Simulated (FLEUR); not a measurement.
# HoBi: which magnetic order is lowest

Wanted: the moments of HoBi and the energy of each order that was tried.

Main program and level: FLEUR MaX-R8.1; PBE with U = 6.7 eV, J = 0.7 eV on Ho f; all-electron FLAPW, Dirac cores, scalar-relativistic bands.

This is a report of a sequence of runs, with most program output left out.

## 1. Starting point

It takes space group Fm-3m (No. 225, cubic). Conventional cell: a = 6.228 Å, b = 6.228 Å, c = 6.228 Å, α = 90.00°, β = 90.00°, γ = 90.00°. Nearest to Ho lie 6 Bi at 3.11 Å. Bi has 6 Ho at 3.11 Å nearest. Farther neighbours are not listed.

## 2. Start 1: ferro +

The parallel start comes first: it shows whether parallel moments hold. The U counters the self-interaction that shrinks the moments of a localised shell.

The file n_mmp_mat seeds the f occupations with whole cubic orbitals by Hund's first rule, so that the U acts from the first pass. inpgen writes inp.xml from crystal.txt; cutoffs, mixing, functional, smearing and local orbitals are then set in the file. The k list default-1 (kpts.xml, not shown) is a Γ-centred 6×6×6 mesh; where the ranks do not divide the number of points, some are split in two of half the weight.

inp.xml reads:

```
<?xml version="1.0" encoding="UTF-8" standalone="no"?>
<fleurInput fleurInputVersion="0.39">
   <comment>
      HoBi
   </comment>
   <calculationSetup>
      <cutoffs Kmax="3.6" Gmax="10.8" GmaxXC="10.8" numbands="0"/>
      <scfLoop itmax="130" minDistance="0.0001" maxIterBroyd="15" imix="Anderson" alpha="0.05" precondParam="0.0" spinf="2.0" sdNocoIR="T"/>
      <coreElectrons ctail="T" frcor="F" kcrel="0" coretail_lmax="0"/>
      <xcFunctional name="pbe" relativisticCorrections="F"/>
      <magnetism jspins="2"/>
      <soc l_soc="F" theta="0.0" phi="0.0" spav="F"/>
      <expertModes spex="0" secvar="F"/>
      <geometryOptimization l_f="F" forcealpha="1.0" forcemix="BFGS" epsdisp="0.00001" epsforce="0.00001"/>
      <ldaU l_linMix="F" mixParam="0.05" spinf="1.0"/>
   </calculationSetup>
   <cell>
      <bzIntegration valenceElectrons="36.0" mode="hist" fermiSmearingEnergy="0.00183747">
         <kPointListSelection listName="default-1"/>
         <xi:include xmlns:xi="http://www.w3.org/2001/XInclude" href="kpts.xml"> </xi:include>
      </bzIntegration>
      <xi:include xmlns:xi="http://www.w3.org/2001/XInclude" href="sym.xml"> </xi:include>
      <bulkLattice scale="1.0">
         <bravaisMatrix>
            <row-1>    0.0000000000000000     5.8846071520043992     5.8846071520043992</row-1>
            <row-2>    5.8846071520043992     0.0000000000000000     5.8846071520043992</row-2>
            <row-3>    5.8846071520043992     5.8846071520043992     0.0000000000000000</row-3>
         </bravaisMatrix>
      </bulkLattice>
   </cell>
   <atomSpecies>
      <species name="Holmium (H4.001" element="Ho" atomicNumber="67">
         <mtSphere radius="2.8" gridPoints="925" logIncrement="0.014"/>
         <atomicCutoffs lmax="10" lnonsphr="8"/>
         <electronConfig flipSpins="F">
            <coreConfig>(1s1/2) (2s1/2) (2p1/2) (2p3/2) (3s1/2) (3p1/2) (3p3/2) (4s1/2) (3d3/2) (3d5/2) (4p1/2) (4p3/2) (4d3/2) (4d5/2)</coreConfig>
            <valenceConfig>(5s1/2) (5p1/2) (5p3/2) (6s1/2) (4f5/2) (4f7/2)</valenceConfig>
            <stateOccupation state="(4f5/2)" spinUp="3.0" spinDown="1.7142857142857"/>
            <stateOccupation state="(4f7/2)" spinUp="4.0" spinDown="2.2857142857143"/>
         </electronConfig>
         <energyParameters s="6" p="6" d="5" f="4"/>
         <ldaU l="3" U="6.7" J="0.7" l_amf="F"/>
         <lo type="SCLO" l="0" n="5" eDeriv="0"/>
         <lo type="SCLO" l="1" n="5" eDeriv="0"/>
      </species>
      <species name="Bismuth (Bi)" element="Bi" atomicNumber="83">
         <mtSphere radius="2.8" gridPoints="925" logIncrement="0.015"/>
         <atomicCutoffs lmax="10" lnonsphr="8"/>
         <electronConfig flipSpins="F">
            <coreConfig>(1s1/2) (2s1/2) (2p1/2) (2p3/2) (3s1/2) (3p1/2) (3p3/2) (4s1/2) (3d3/2) (3d5/2) (4p1/2) (4p3/2) (5s1/2) (4d3/2) (4d5/2) (5p1/2) (5p3/2) (4f5/2) (4f7/2)</coreConfig>
            <valenceConfig>(6s1/2) (5d3/2) (5d5/2) (6p1/2) (6p3/2)</valenceConfig>
            <stateOccupation state="(6p1/2)" spinUp="0.500000" spinDown="0.500000"/>
            <stateOccupation state="(6p3/2)" spinUp="1.000000" spinDown="1.000000"/>
         </electronConfig>
         <energyParameters s="6" p="6" d="6" f="5"/>
         <lo type="SCLO" l="2" n="5" eDeriv="0"/>
      </species>
   </atomSpecies>
   <atomGroups>
      <atomGroup species="Holmium (H4.001">
         <relPos label="                   1">.0000000000 .0000000000 .0000000000</relPos>
         <force calculate="T" relaxXYZ="TTT"/>
      </atomGroup>
      <atomGroup species="Bismuth (Bi)">
         <relPos label="                   2">1.000/2.000 1.000/2.000 1.000/2.000</relPos>
         <force calculate="T" relaxXYZ="TTT"/>
      </atomGroup>
   </atomGroups>
   <output dos="F" band="F" slice="F">
      <bandDOS minEnergy="-.5*Htr" maxEnergy="0.5*Htr" sigma="0.015" storeEVData="T"/>
      <plotting iplot="0" polar="F">
         <plot TwoD="T" vec1="  1.0  0.0  0.0" vec2="  0.0  1.0  0.0" vec3="  0.0  0.0  1.0" zero="  0.0  0.0  0.0" file="plot"/>
      </plotting>
      <moessbauerParams electricFieldGradient="F" isomerShift="F" coreHyperfine="F" valenceHyperfine="F"/>
   </output>
</fleurInput>
```

crystal.txt reads:

```
HoBi
&input film=F cartesian=F /
0.00000000000  3.11400000000  3.11400000000
3.11400000000  0.00000000000  3.11400000000
3.11400000000  3.11400000000  0.00000000000
1.8897261246
1.0 1.0 1.0

2
67 0.00000000000  0.00000000000  0.00000000000 : 4.001
83 0.50000000000  0.50000000000  0.50000000000

&kpt div1=6 div2=6 div3=6 gamma=T /
```

On the command line:

```sh
$ OMP_NUM_THREADS=1 inpgen -f crystal.txt > inpgen.log  # inp.xml is then edited as shown
$ OMP_NUM_THREADS=1 mpirun -n 2 fleur_MPI > fleur.log
```

Elapsed: 61 s, on 2 MPI ranks of Arm Neoverse V1, shared host; peak memory 0.17 GiB.

This step gave:

```
free energy                                                       : -930906.8784 eV
program's band gap on this mesh (in a metal only a level spacing) : 9.49e-5 eV
magnetization                                                     : 4.009 μB
final state                                                       : ferromagnetic
largest moment                                                    : 4.023 μB
```

After 49 cycles the largest moment stands at 4.02 μB.

## 3. Order 2, typed as antiferro q=(0,0,1/2) +-

Reversing part of the moments tests the sign of the couplings between them.

The cell is doubled to 4 atoms to hold this order. The mesh is halved along the doubled vector, so that both cells sample the same points. The k list default-1 (kpts.xml, not shown) is a Γ-centred 6×6×3 mesh.

Edit inp.xml of step 2 so:

```diff
@@ -17,3 +17,3 @@
    <cell>
-      <bzIntegration valenceElectrons="36.0" mode="hist" fermiSmearingEnergy="0.00183747">
+      <bzIntegration valenceElectrons="72.0" mode="hist" fermiSmearingEnergy="0.00183747">
          <kPointListSelection listName="default-1"/>
@@ -26,3 +26,3 @@
             <row-2>    5.8846071520043992     0.0000000000000000     5.8846071520043992</row-2>
-            <row-3>    5.8846071520043992     5.8846071520043992     0.0000000000000000</row-3>
+            <row-3>   11.7692143040087984    11.7692143040087984     0.0000000000000000</row-3>
          </bravaisMatrix>
@@ -39,2 +39,16 @@
             <stateOccupation state="(4f7/2)" spinUp="4.0" spinDown="2.2857142857143"/>
+         </electronConfig>
+         <energyParameters s="6" p="6" d="5" f="4"/>
+         <ldaU l="3" U="6.7" J="0.7" l_amf="F"/>
+         <lo type="SCLO" l="0" n="5" eDeriv="0"/>
+         <lo type="SCLO" l="1" n="5" eDeriv="0"/>
+      </species>
+      <species name="Holmium (H-4.001" element="Ho" atomicNumber="67">
+         <mtSphere radius="2.8" gridPoints="925" logIncrement="0.014"/>
+         <atomicCutoffs lmax="10" lnonsphr="8"/>
+         <electronConfig flipSpins="F">
+            <coreConfig>(1s1/2) (2s1/2) (2p1/2) (2p3/2) (3s1/2) (3p1/2) (3p3/2) (4s1/2) (3d3/2) (3d5/2) (4p1/2) (4p3/2) (4d3/2) (4d5/2)</coreConfig>
+            <valenceConfig>(5s1/2) (5p1/2) (5p3/2) (6s1/2) (4f5/2) (4f7/2)</valenceConfig>
+            <stateOccupation state="(4f5/2)" spinUp="1.7142857142857" spinDown="3.0"/>
+            <stateOccupation state="(4f7/2)" spinUp="2.2857142857143" spinDown="4.0"/>
          </electronConfig>
@@ -63,4 +77,9 @@
       </atomGroup>
+      <atomGroup species="Holmium (H-4.001">
+         <relPos label="                   2">.0000000000 .0000000000 1.000/2.000</relPos>
+         <force calculate="T" relaxXYZ="TTT"/>
+      </atomGroup>
       <atomGroup species="Bismuth (Bi)">
-         <relPos label="                   2">1.000/2.000 1.000/2.000 1.000/2.000</relPos>
+         <relPos label="                   3">1.000/2.000 1.000/2.000 1.000/4.000</relPos>
+         <relPos label="                   4">1.000/2.000 1.000/2.000 -1.000/4.000</relPos>
          <force calculate="T" relaxXYZ="TTT"/>
```

crystal.txt reads:

```
HoBi
&input film=F cartesian=F /
0.00000000000  3.11400000000  3.11400000000
3.11400000000  0.00000000000  3.11400000000
6.22800000000  6.22800000000  0.00000000000
1.8897261246
1.0 1.0 1.0

4
67 0.00000000000  0.00000000000  0.00000000000 : 4.001
67 0.00000000000  0.00000000000  0.50000000000 : -4.001
83 0.50000000000  0.50000000000  0.25000000000
83 0.50000000000  0.50000000000  0.75000000000

&kpt div1=6 div2=6 div3=3 gamma=T /
```

Elapsed: 11 min, on 2 MPI ranks; peak memory 0.35 GiB.

Spin moment in the muffin-tin sphere by atom:

| atom | spin moment in the muffin-tin sphere (μB) |
| --- | --- |
| Ho1 | 4.04 |
| Ho2 | -4.04 |
| Bi3 | 0.00 |
| Bi4 | 0.00 |

This step gave:

- free energy: -1861813.7606 eV
- program's band gap on this mesh (in a metal only a level spacing): 0.1296 eV
- magnetization: 0 μB
- final state: antiferromagnetic

It lies 1.88 meV a seeded atom under the first start, and its largest moment is 4.04 μB against 4.02 μB.

## 4. Order 3, typed as antiferro q=(0,1/2,1/2) +-

An opposed order shows whether neighbours prefer unlike signs.

The cell is doubled to 4 atoms to hold this order. The mesh is halved along the doubled vector, so that both cells sample the same points. The k list default-1 (kpts.xml, not shown) is a Γ-centred 6×3×6 mesh.

Edit inp.xml of step 3 so:

```diff
@@ -25,4 +25,4 @@
             <row-1>    0.0000000000000000     5.8846071520043992     5.8846071520043992</row-1>
-            <row-2>    5.8846071520043992     0.0000000000000000     5.8846071520043992</row-2>
-            <row-3>   11.7692143040087984    11.7692143040087984     0.0000000000000000</row-3>
+            <row-2>   11.7692143040087984     0.0000000000000000    11.7692143040087984</row-2>
+            <row-3>   11.7692143040087984     5.8846071520043992     5.8846071520043992</row-3>
          </bravaisMatrix>
@@ -78,3 +78,3 @@
       <atomGroup species="Holmium (H-4.001">
-         <relPos label="                   2">.0000000000 .0000000000 1.000/2.000</relPos>
+         <relPos label="                   2">.0000000000 1.000/2.000 .0000000000</relPos>
          <force calculate="T" relaxXYZ="TTT"/>
@@ -82,4 +82,7 @@
       <atomGroup species="Bismuth (Bi)">
-         <relPos label="                   3">1.000/2.000 1.000/2.000 1.000/4.000</relPos>
-         <relPos label="                   4">1.000/2.000 1.000/2.000 -1.000/4.000</relPos>
+         <relPos label="                   3">1.000/2.000 .0000000000 1.000/2.000</relPos>
+         <force calculate="T" relaxXYZ="TTT"/>
+      </atomGroup>
+      <atomGroup species="Bismuth (Bi)">
+         <relPos label="                   4">1.000/2.000 1.000/2.000 1.000/2.000</relPos>
          <force calculate="T" relaxXYZ="TTT"/>
```

crystal.txt reads:

```
HoBi
&input film=F cartesian=F /
0.00000000000  3.11400000000  3.11400000000
6.22800000000  0.00000000000  6.22800000000
6.22800000000  3.11400000000  3.11400000000
1.8897261246
1.0 1.0 1.0

4
67 0.00000000000  0.00000000000  0.00000000000 : 4.001
67 0.00000000000  0.50000000000  0.00000000000 : -4.001
83 0.50000000000  0.00000000000  0.50000000000
83 0.50000000000  0.50000000000  0.50000000000

&kpt div1=6 div2=3 div3=6 gamma=T /
```

Wall time 9.7 min (2 MPI ranks); peak memory 0.33 GiB; 19 min of CPU time.

Spin moment in the muffin-tin sphere by atom:

| atom | spin moment in the muffin-tin sphere (μB) |
| --- | --- |
| Ho1 | 4.03 |
| Ho2 | -4.03 |
| Bi3 | 0.01 |
| Bi4 | -0.01 |

Numbers from this step:

```yaml
free_energy: -1861813.7568 eV
program_s_band_gap_on_this_mesh_in_a_metal_only_a_level_spacing: 0.1086 eV
magnetization: 0 μB
final_state: antiferromagnetic
```

It lies level with the first start, and its largest moment is 4.03 μB against 4.02 μB.

## 5. Ranking

Free energies are divided by the number of seeded atoms, so that cells of unlike size compare. Wavevectors q in the names are fractions of the primitive cell's reciprocal vectors.

Orders:

| start | final state | typed order kept | energy over the lowest (meV a seeded atom) | largest sphere moment (μB) | net moment (μB a primitive cell) | mesh matched | CPU time (s) |
| --- | --- | --- | --- | --- | --- | --- | --- |
| ferro + | ferromagnetic | yes | 1.876 | 4.023 | 4.009 | yes | 122.3 |
| antiferro q=(0,0,1/2) +- | antiferromagnetic | yes | 0 | 4.044 | 0 | yes | 1353 |
| antiferro q=(0,1/2,1/2) +- | antiferromagnetic | yes | 1.917 | 4.028 | 0 | yes | 1166 |

## 6. Spin–orbit coupling, moments along [001]

Spin–orbit coupling ties the spins to the lattice and lets orbital moments form.

A new self-consistent run of the start antiferro q=(0,0,1/2) +-, with the moments along z. Here n_mmp_mat seeds f states of whole m by Hund's three rules. The k list default-1 (kpts.xml, not shown) is a Γ-centred 6×6×3 mesh.

Edit inp.xml of step 2 so:

```diff
@@ -6,3 +6,3 @@
    <calculationSetup>
-      <cutoffs Kmax="3.6" Gmax="10.8" GmaxXC="10.8" numbands="0"/>
+      <cutoffs Kmax="3.6" Gmax="10.8" GmaxXC="10.8" numbands="152"/>
       <scfLoop itmax="130" minDistance="0.0001" maxIterBroyd="15" imix="Anderson" alpha="0.05" precondParam="0.0" spinf="2.0" sdNocoIR="T"/>
@@ -11,3 +11,3 @@
       <magnetism jspins="2"/>
-      <soc l_soc="F" theta="0.0" phi="0.0" spav="F"/>
+      <soc l_soc="T" theta="0.0" phi="0.0" spav="F"/>
       <expertModes spex="0" secvar="F"/>
@@ -17,3 +17,3 @@
    <cell>
-      <bzIntegration valenceElectrons="36.0" mode="hist" fermiSmearingEnergy="0.00183747">
+      <bzIntegration valenceElectrons="72.0" mode="hist" fermiSmearingEnergy="0.00183747">
          <kPointListSelection listName="default-1"/>
@@ -26,3 +26,3 @@
             <row-2>    5.8846071520043992     0.0000000000000000     5.8846071520043992</row-2>
-            <row-3>    5.8846071520043992     5.8846071520043992     0.0000000000000000</row-3>
+            <row-3>   11.7692143040087984    11.7692143040087984     0.0000000000000000</row-3>
          </bravaisMatrix>
@@ -39,2 +39,16 @@
             <stateOccupation state="(4f7/2)" spinUp="4.0" spinDown="2.2857142857143"/>
+         </electronConfig>
+         <energyParameters s="6" p="6" d="5" f="4"/>
+         <ldaU l="3" U="6.7" J="0.7" l_amf="F"/>
+         <lo type="SCLO" l="0" n="5" eDeriv="0"/>
+         <lo type="SCLO" l="1" n="5" eDeriv="0"/>
+      </species>
+      <species name="Holmium (H-4.001" element="Ho" atomicNumber="67">
+         <mtSphere radius="2.8" gridPoints="925" logIncrement="0.014"/>
+         <atomicCutoffs lmax="10" lnonsphr="8"/>
+         <electronConfig flipSpins="F">
+            <coreConfig>(1s1/2) (2s1/2) (2p1/2) (2p3/2) (3s1/2) (3p1/2) (3p3/2) (4s1/2) (3d3/2) (3d5/2) (4p1/2) (4p3/2) (4d3/2) (4d5/2)</coreConfig>
+            <valenceConfig>(5s1/2) (5p1/2) (5p3/2) (6s1/2) (4f5/2) (4f7/2)</valenceConfig>
+            <stateOccupation state="(4f5/2)" spinUp="1.7142857142857" spinDown="3.0"/>
+            <stateOccupation state="(4f7/2)" spinUp="2.2857142857143" spinDown="4.0"/>
          </electronConfig>
@@ -63,4 +77,9 @@
       </atomGroup>
+      <atomGroup species="Holmium (H-4.001">
+         <relPos label="                   2">.0000000000 .0000000000 1.000/2.000</relPos>
+         <force calculate="T" relaxXYZ="TTT"/>
+      </atomGroup>
       <atomGroup species="Bismuth (Bi)">
-         <relPos label="                   2">1.000/2.000 1.000/2.000 1.000/2.000</relPos>
+         <relPos label="                   3">1.000/2.000 1.000/2.000 1.000/4.000</relPos>
+         <relPos label="                   4">1.000/2.000 1.000/2.000 -1.000/4.000</relPos>
          <force calculate="T" relaxXYZ="TTT"/>
```

crystal.txt reads:

```
HoBi
&input film=F cartesian=F /
0.00000000000  3.11400000000  3.11400000000
3.11400000000  0.00000000000  3.11400000000
6.22800000000  6.22800000000  0.00000000000
1.8897261246
1.0 1.0 1.0

4
67 0.00000000000  0.00000000000  0.00000000000 : 4.001
67 0.00000000000  0.00000000000  0.50000000000 : -4.001
83 0.50000000000  0.50000000000  0.25000000000
83 0.50000000000  0.50000000000  0.75000000000

&soc 0.0000000 0.0000000 /
&kpt div1=6 div2=6 div3=3 gamma=T /
```

Run time: 44 min. Hardware: 2 MPI ranks; peak memory 0.81 GiB.

The run was cut off at its time limit.

After 47 cycles the density distance stands at 0.062 me/bohr³, above the threshold of 0.0001.

## 7. What came out

```yaml
lowest_state_found: antiferromagnetic (typed antiferro q=(0,0,1/2) +-)
largest_site_spin_moment: 4.04 μB
next_finished_state: ferromagnetic, 1.88 meV a seeded atom higher
```

What this shows: The lowest state found is antiferromagnetic, reached from the start antiferro q=(0,0,1/2) +-, with moments up to 4.04 μB. The two lowest states lie so close that the mesh, the functional or spin–orbit coupling could swap them. The self-consistent run with spin–orbit coupling gave no result. Only 3 starts were tried; other patterns of signs, canted and longer-period orders were not. Open f shells have many stationary orbital fillings, so the state need not be the lowest, and spin-only moments miss the orbital part.

[Logs and program files are shortened in this print: banners, set-up blocks, solver, clock and traceback lines can be left out without a mark of their own.]

[Logs are printed without paths, hosts, clocks, repeated set-up lines and the standing remarks that a program may print on its own settings, such as how far it seeks lower states.]

[Hosts, paths, dates, database ids (printed as entryN), source tags and the programs' standing remarks are cut or masked in the printed files.]

[Where a cell is said to come from a database of computed structures, the database is the Materials Project.]
